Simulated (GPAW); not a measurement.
**Optical spectrum of SiC (Moissanite), level by level**

Settings are changed, step by step, from a base run on SiC (Moissanite).

Program: GPAW 26.7.0. Level of theory: DFT, PBE, plane-wave PAW (GPAW data sets), scalar-relativistic, RPA, optical limit. Results are calculated unless marked as measured.

This is a report of a sequence of runs, with most program output left out.

### Step 1. Starting point

The structure is hexagonal, space group P6_3mc (No. 186). The conventional cell has a = 3.076 Å, b = 3.076 Å, c = 5.048 Å, α = 90.00°, β = 90.00°, γ = 120.00°. Nearest to Si lie 4 C at 1.87 to 1.94 Å. C has 4 Si at 1.87 to 1.94 Å nearest. Farther neighbours are not listed.

As a file:

```xyz
4
Lattice="3.0760 0.0000 0.0000 -1.5380 2.6639 0.0000 0.0000 0.0000 5.0480" Properties=species:S:1:pos:R:3 pbc="T T T"
Si    1.5380    0.8880    2.5240
Si    0.0000    1.7759    0.0000
C     1.5380    0.8880    4.4675
C     0.0000    1.7759    1.9435
```

### Step 2. Bands for the response

At the fixed density, many empty bands are solved on the mesh of the response, since the spectrum sums over them.

This step: DFT, PBE, plane-wave PAW (GPAW data sets), scalar-relativistic, bands at fixed density (GPAW 26.7.0).

nscf.py reads:

```python
from ase.dft.bandgap import bandgap
from gpaw import GPAW, FermiDirac

calc = GPAW('gs.gpw').fixed_density(kpts={'size': (12, 12, 7), 'gamma': True}, nbands=39, convergence={'bands': 33},
                                    occupations=FermiDirac(0.001), txt='nscf.txt')
print('gap (eV)', bandgap(calc, output=None)[0])
print('direct gap (eV)', bandgap(calc, direct=True, output=None)[0])
print('top band over the Fermi level (eV)', min(calc.get_eigenvalues(kpt=k)[32] for k in range(len(calc.get_ibz_k_points()))) - calc.get_fermi_level())
calc.write('full.gpw', mode='all')
```

The run is started by

```sh
$ OMP_NUM_THREADS=1 python nscf.py
```

Wall time 2.2 min (1 thread of Arm Neoverse V1, shared host); peak memory 0.28 GiB.

Numbers from this step:

```
gap on the k-mesh      : 2.314 eV
direct gap on the mesh : 4.070 eV
```

### Step 3. Dielectric function, RPA

Transitions between filled and empty bands, summed over the zone, give the optical response, so mesh, band count and broadening shape it.

The induced potential is part of this response.

This step: DFT, PBE, plane-wave PAW (GPAW data sets), scalar-relativistic, RPA, optical limit (GPAW 26.7.0).

df.py reads:

```python
from gpaw.response.df import DielectricFunction

df = DielectricFunction('full.gpw', frequencies={'type': 'nonlinear', 'domega0': 0.03, 'omega2': 8},
                        ecut=70,
                        eta=0.12,
                        nbands=33,
                        txt='df.txt')
for direction in ['x', 'z']:
    df.get_dielectric_function(xc='RPA', direction=direction, filename=f'df_{direction}.csv')
```

The run is started by

```sh
$ OMP_NUM_THREADS=1 python df.py
```

Wall time 14 s (1 thread); peak memory 0.29 GiB.

Numbers from this step:

```
electronic dielectric constant ε∞, mean over x, y and z (by symmetry where fewer were run) : 6.757
main peak of Im epsilon, first axis                                                        : 6.274 eV
```

The Im ε has structure finer than the step of the table below, so its rows give means over 0.25 eV, whole bins alone (the curve runs from 0 to 14.0 eV). Peaks (eV: height): E ∥ x 6.282: 16.6, 7.381: 15.7; E ∥ z 5.221: 11.6, 5.816: 13.7, 6.334: 15.8.

Values under the direct gap are tails of Lorentzian lines. Table of Im ε by photon energy; means over each step:

```tsv
photon energy (eV)	E ∥ x	E ∥ z
0.25	0.00599	0.00771
0.50	0.0121	0.0156
0.75	0.0183	0.0237
1.00	0.0250	0.0324
1.25	0.0320	0.0416
1.50	0.0396	0.0519
1.75	0.0480	0.0633
2.00	0.0574	0.0764
2.25	0.0681	0.0916
2.50	0.0804	0.110
2.75	0.0951	0.132
3.00	0.113	0.160
3.25	0.135	0.196
3.50	0.163	0.245
3.75	0.200	0.315
4.00	0.252	0.426
4.25	0.337	0.626
4.50	0.507	1.15
4.75	1.00	2.99
5.00	1.79	6.63
5.25	3.03	10.7
5.50	4.36	9.31
5.75	7.27	12.7
6.00	12.1	12.3
6.25	16.0	15.3
6.50	14.1	14.9
6.75	13.4	14.3
7.00	13.7	14.9
7.25	15.2	13.7
7.50	13.5	13.4
7.75	11.2	14.0
8.00	10.6	10.8
8.25	10.5	8.46
8.50	9.88	8.63
8.75	9.78	8.30
9.00	9.81	7.90
9.25	8.51	7.19
9.50	6.50	5.64
9.75	6.22	5.63
10.00	5.91	5.03
10.25	4.87	4.79
10.50	4.93	4.25
10.75	5.07	3.91
11.00	4.81	3.97
11.25	3.94	3.12
11.50	3.42	2.76
11.75	3.30	2.85
12.00	3.13	3.15
12.25	2.50	2.96
12.50	2.23	2.46
12.75	2.22	2.47
13.00	2.37	2.45
13.25	2.19	1.97
13.50	2.10	1.81
13.75	2.04	1.62
```

### Step 4. Scissors of 2 eV

A scissors shift moves all empty bands up rigidly, as a cheap stand-in for the quasiparticle correction.

Changes to df.py since step 3:

```diff
@@ -6,2 +6,3 @@
                         nbands=33,
+                        eshift=2,
                         txt='df.txt')
```

The run is started by

```sh
$ OMP_NUM_THREADS=1 python df.py
```

The job ended after 14 s (1 thread; peak memory 0.29 GiB).

Numbers from this step:

| Property | Result |
| --- | --- |
| electronic dielectric constant ε∞, mean over x, y and z (by symmetry where fewer were run) | 5.583 |
| main peak of Im epsilon, first axis | 8.272 eV |

The Im ε, E ∥ x has structure finer than the step of the table below, so its rows give means over 0.25 eV, whole bins alone (the curve runs from 0 to 14.0 eV). Peaks (eV: height): base run 6.282: 16.6, 7.381: 15.7; scissors of 2 eV 8.269: 16.6, 9.350: 15.8.

The runs together, line E ∥ x. Table of Im ε, E ∥ x by photon energy; means over each step:

```tsv
photon energy (eV)	base run	scissors of 2 eV
0.25	0.00599	0.00284
0.50	0.0121	0.00571
0.75	0.0183	0.00862
1.00	0.0250	0.0116
1.25	0.0320	0.0147
1.50	0.0396	0.0180
1.75	0.0480	0.0214
2.00	0.0574	0.0251
2.25	0.0681	0.0290
2.50	0.0804	0.0333
2.75	0.0951	0.0380
3.00	0.113	0.0431
3.25	0.135	0.0488
3.50	0.163	0.0553
3.75	0.200	0.0626
4.00	0.252	0.0711
4.25	0.337	0.0809
4.50	0.507	0.0926
4.75	1.00	0.106
5.00	1.79	0.123
5.25	3.03	0.145
5.50	4.36	0.172
5.75	7.27	0.209
6.00	12.1	0.261
6.25	16.0	0.346
6.50	14.1	0.517
6.75	13.4	1.01
7.00	13.7	1.81
7.25	15.2	3.04
7.50	13.5	4.39
7.75	11.2	7.32
8.00	10.6	12.2
8.25	10.5	16.0
8.50	9.88	14.1
8.75	9.78	13.4
9.00	9.81	13.8
9.25	8.51	15.3
9.50	6.50	13.6
9.75	6.22	11.3
10.00	5.91	10.7
10.25	4.87	10.5
10.50	4.93	9.93
10.75	5.07	9.83
11.00	4.81	9.88
11.25	3.94	8.56
11.50	3.42	6.57
11.75	3.30	6.28
12.00	3.13	5.94
12.25	2.50	4.93
12.50	2.23	4.97
12.75	2.22	5.11
13.00	2.37	4.83
13.25	2.19	3.99
13.50	2.10	3.45
13.75	2.04	3.34
```

ε∞ goes from 6.76 to 5.58 and the main peak goes from 6.27 to 8.27 eV, at about the same cost with the bands' step included (this step alone took 14 s, against 14 s).

### Step 5. Scissors of 3 eV

The gap is opened by hand; the transitions move up and the static response falls.

Changes to df.py since step 4:

```diff
@@ -6,3 +6,3 @@
                         nbands=33,
-                        eshift=2,
+                        eshift=3,
                         txt='df.txt')
```

The run is started by

```sh
$ OMP_NUM_THREADS=1 python df.py
```

The job ended after 14 s (1 thread; peak memory 0.29 GiB).

Numbers from this step:

```
electronic dielectric constant ε∞, mean over x, y and z (by symmetry where fewer were run) : 5.166
main peak of Im epsilon, first axis                                                        : 9.273 eV
```

The Im ε, E ∥ x has structure finer than the step of the table below, so its rows give means over 0.5 eV, whole bins alone (the curve runs from 0 to 14.0 eV). Peaks (eV: height): base run 6.28: 16.6, 7.38: 15.7; scissors of 3 eV 9.28: 16.7, 10.38: 15.8.

The runs together, line E ∥ x. The Im ε, E ∥ x by photon energy; means over each step:

```tsv
photon energy (eV)	base run	scissors of 3 eV
0.5	0.0121	0.00420
1.0	0.0250	0.00852
1.5	0.0397	0.0131
2.0	0.0575	0.0181
2.5	0.0807	0.0237
3.0	0.113	0.0301
3.5	0.164	0.0378
4.0	0.256	0.0472
4.5	0.545	0.0590
5.0	1.83	0.0746
5.5	4.53	0.0959
6.0	12.2	0.127
6.5	14.4	0.176
7.0	13.9	0.268
7.5	13.5	0.560
8.0	10.7	1.85
8.5	9.90	4.57
9.0	9.68	12.2
9.5	6.80	14.5
10.0	5.75	14.0
10.5	4.94	13.6
11.0	4.71	10.8
11.5	3.44	9.98
12.0	3.05	9.75
12.5	2.26	6.88
13.0	2.30	5.82
13.5	2.11	5.00
```

ε∞ goes from 6.76 to 5.17 and the main peak goes from 6.27 to 9.27 eV, at about the same cost with the bands' step included (this step alone took 14 s, against 14 s).

### Step 6. ALDA kernel

ALDA on top of RPA lets exchange and correlation respond too.

This step: DFT, PBE, plane-wave PAW (GPAW data sets), scalar-relativistic, linear-response TDDFT with the ALDA kernel, optical limit (GPAW 26.7.0).

df.py reads:

```python
from gpaw.response.df import DielectricFunction

df = DielectricFunction('full.gpw', frequencies={'type': 'nonlinear', 'domega0': 0.03, 'omega2': 8},
                        ecut=70,
                        eta=0.12,
                        nbands=33,
                        txt='df.txt')
for direction in ['x', 'z']:
    df.get_dielectric_function(xc='ALDA', direction=direction, filename=f'df_{direction}.csv')
```

The run is started by

```sh
$ OMP_NUM_THREADS=1 python df.py
```

The job ended after 18 s (1 thread; peak memory 0.52 GiB).

Read-outs, printed or worked out from the files:

- electronic dielectric constant ε∞, mean over x, y and z (by symmetry where fewer were run): 6.988
- main peak of Im epsilon, first axis: 6.254 eV

The Im ε, E ∥ x has structure finer than the step of the table below, so its rows give means over 0.25 eV, whole bins alone (the curve runs from 0 to 14.0 eV). Peaks (eV: height): base run 6.282: 16.6, 7.381: 15.7; ALDA kernel 6.229: 18.5.

The runs together, line E ∥ x. Table of Im ε, E ∥ x by photon energy; means over each step:

```tsv
photon energy (eV)	base run	ALDA kernel
0.25	0.00599	0.00648
0.50	0.0121	0.0130
0.75	0.0183	0.0198
1.00	0.0250	0.0270
1.25	0.0320	0.0346
1.50	0.0396	0.0429
1.75	0.0480	0.0520
2.00	0.0574	0.0623
2.25	0.0681	0.0740
2.50	0.0804	0.0875
2.75	0.0951	0.104
3.00	0.113	0.123
3.25	0.135	0.147
3.50	0.163	0.178
3.75	0.200	0.220
4.00	0.252	0.279
4.25	0.337	0.374
4.50	0.507	0.566
4.75	1.00	1.13
5.00	1.79	2.03
5.25	3.03	3.47
5.50	4.36	5.04
5.75	7.27	8.59
6.00	12.1	14.1
6.25	16.0	17.9
6.50	14.1	15.2
6.75	13.4	14.6
7.00	13.7	14.9
7.25	15.2	16.2
7.50	13.5	13.6
7.75	11.2	11.5
8.00	10.6	10.9
8.25	10.5	10.8
8.50	9.88	10.0
8.75	9.78	9.99
9.00	9.81	9.81
9.25	8.51	8.30
9.50	6.50	6.37
9.75	6.22	6.17
10.00	5.91	5.74
10.25	4.87	4.74
10.50	4.93	4.84
10.75	5.07	4.89
11.00	4.81	4.57
11.25	3.94	3.73
11.50	3.42	3.29
11.75	3.30	3.22
12.00	3.13	3.02
12.25	2.50	2.40
12.50	2.23	2.16
12.75	2.22	2.17
13.00	2.37	2.30
13.25	2.19	2.12
13.50	2.10	2.02
13.75	2.04	1.94
```

ε∞ goes from 6.76 to 6.99 and the main peak goes from 6.27 to 6.25 eV, at about the same cost with the bands' step included (this step alone took 18 s, against 14 s).

### Step 7. ALDA kernel with scissors of 0.5 eV

The adiabatic LDA kernel adds short-range exchange and correlation to the response; in crystals it binds no excitons.

Changes to df.py since step 6:

```diff
@@ -6,2 +6,3 @@
                         nbands=33,
+                        eshift=0.5,
                         txt='df.txt')
```

The run is started by

```sh
$ OMP_NUM_THREADS=1 python df.py
```

The job ended after 18 s (1 thread; peak memory 0.52 GiB).

This step gave:

| Item | Value |
| --- | --- |
| electronic dielectric constant ε∞, mean over x, y and z (by symmetry where fewer were run) | 6.614 |
| main peak of Im epsilon, first axis | 6.750 eV |

The Im ε, E ∥ x has structure finer than the step of the table below, so its rows give means over 0.5 eV, whole bins alone (the curve runs from 0 to 14.0 eV). Peaks (eV: height): base run 6.28: 16.6, 7.38: 15.7; ALDA kernel with scissors of 0.5 eV 6.76: 18.5.

The runs together, line E ∥ x. Table of Im ε, E ∥ x by photon energy; means over each step:

```tsv
photon energy (eV)	base run	ALDA kernel with scissors of 0.5 eV
0.5	0.0121	0.0106
1.0	0.0250	0.0218
1.5	0.0397	0.0343
2.0	0.0575	0.0491
2.5	0.0807	0.0677
3.0	0.113	0.0923
3.5	0.164	0.128
4.0	0.256	0.183
4.5	0.545	0.286
5.0	1.83	0.615
5.5	4.53	2.08
6.0	12.2	5.28
6.5	14.4	14.1
7.0	13.9	15.7
7.5	13.5	15.1
8.0	10.7	13.8
8.5	9.90	11.0
9.0	9.68	10.1
9.5	6.80	9.69
10.0	5.75	6.67
10.5	4.94	5.62
11.0	4.71	4.84
11.5	3.44	4.47
12.0	3.05	3.32
12.5	2.26	2.95
13.0	2.30	2.19
13.5	2.11	2.24
```

ε∞ goes from 6.76 to 6.61 and the main peak goes from 6.27 to 6.75 eV, at about the same cost with the bands' step included (this step alone took 18 s, against 14 s). Kernel and scissors change together here, so their effects are mixed.

### Step 8. ALDA kernel with scissors of 1 eV

Changes to df.py since step 7:

```diff
@@ -6,3 +6,3 @@
                         nbands=33,
-                        eshift=0.5,
+                        eshift=1,
                         txt='df.txt')
```

The run is started by

```sh
$ OMP_NUM_THREADS=1 python df.py
```

The job ended after 18 s (1 thread; peak memory 0.52 GiB).

Read-outs, printed or worked out from the files:

```
electronic dielectric constant ε∞, mean over x, y and z (by symmetry where fewer were run) : 6.287
main peak of Im epsilon, first axis                                                        : 7.251 eV
```

The Im ε, E ∥ x has structure finer than the step of the table below, so its rows give means over 0.5 eV, whole bins alone (the curve runs from 0 to 14.0 eV). Peaks (eV: height): base run 6.28: 16.6, 7.38: 15.7; ALDA kernel with scissors of 1 eV 7.27: 18.5, 8.33: 16.4.

The runs together, line E ∥ x. Im ε, E ∥ x against photon energy; means over each step:

```tsv
photon energy (eV)	base run	ALDA kernel with scissors of 1 eV
0.5	0.0121	0.00870
1.0	0.0250	0.0178
1.5	0.0397	0.0279
2.0	0.0575	0.0395
2.5	0.0807	0.0536
3.0	0.113	0.0715
3.5	0.164	0.0957
4.0	0.256	0.131
4.5	0.545	0.186
5.0	1.83	0.289
5.5	4.53	0.617
6.0	12.2	2.09
6.5	14.4	5.28
7.0	13.9	14.1
7.5	13.5	15.7
8.0	10.7	15.1
8.5	9.90	13.8
9.0	9.68	11.0
9.5	6.80	10.1
10.0	5.75	9.70
10.5	4.94	6.68
11.0	4.71	5.62
11.5	3.44	4.84
12.0	3.05	4.49
12.5	2.26	3.33
13.0	2.30	2.96
13.5	2.11	2.19
```

ε∞ goes from 6.76 to 6.29 and the main peak goes from 6.27 to 7.25 eV, at about the same cost with the bands' step included (this step alone took 18 s, against 14 s). Kernel and scissors change together here, so their effects are mixed.

### Step 9. The ladder

Times include the step that made the bands; memory is that of the last step alone.

Times are for 1 thread of Arm Neoverse V1, shared host. Results by setting:

```tsv
no.	run	electronic dielectric constant ε∞, mean over x, y and z (by symmetry where fewer were run)	main peak of Im epsilon, first axis (eV)	time	memory (GiB)
1	dielectric function, RPA	6.757	6.274	2.5 min	0.29
2	scissors of 2 eV	5.583	8.272	2.5 min	0.29
3	scissors of 3 eV	5.166	9.273	2.5 min	0.29
4	ALDA kernel	6.988	6.254	2.5 min	0.52
5	ALDA kernel with scissors of 0.5 eV	6.614	6.750	2.5 min	0.52
6	ALDA kernel with scissors of 1 eV	6.287	7.251	2.5 min	0.52
```

### Step 10. Outcome

| Property | Result |
| --- | --- |
| electronic dielectric constant ε∞, mean over x, y and z (by symmetry where fewer were run) (RPA) | 6.76 |
| main peak of Im epsilon, first axis | 6.27 eV |

What this shows: ε∞ moves most in “scissors of 3 eV” (-24 %), “scissors of 2 eV” (-17 %) and “ALDA kernel with scissors of 1 eV” (-7 %). On the mesh the gap is 2.31 eV and the least direct gap 4.07 eV, so on this mesh the band edges lie at different points. Across the runs of step 9 the electronic dielectric constant ε∞, mean over x, y and z (by symmetry where fewer were run) runs from 5.17 (scissors of 3 eV) to 6.99 (ALDA kernel). In the base spectrum excitons and phonon-assisted transitions are missing; PBE gaps are as a rule too small, which pulls the onset down and ε∞ up. The sum runs over mesh points, so small or evenly spaced maxima can still be ripples of the mesh.

[Machine, clock and banner lines and Python warnings are left out of the logs.]

[Logs are printed without paths, hosts, clocks, repeated set-up lines and the standing remarks that a program may print on its own settings, such as how far it seeks lower states.]

[Hosts, paths, dates, database ids (printed as entryN), source tags and the programs' standing remarks are cut or masked in the printed files.]
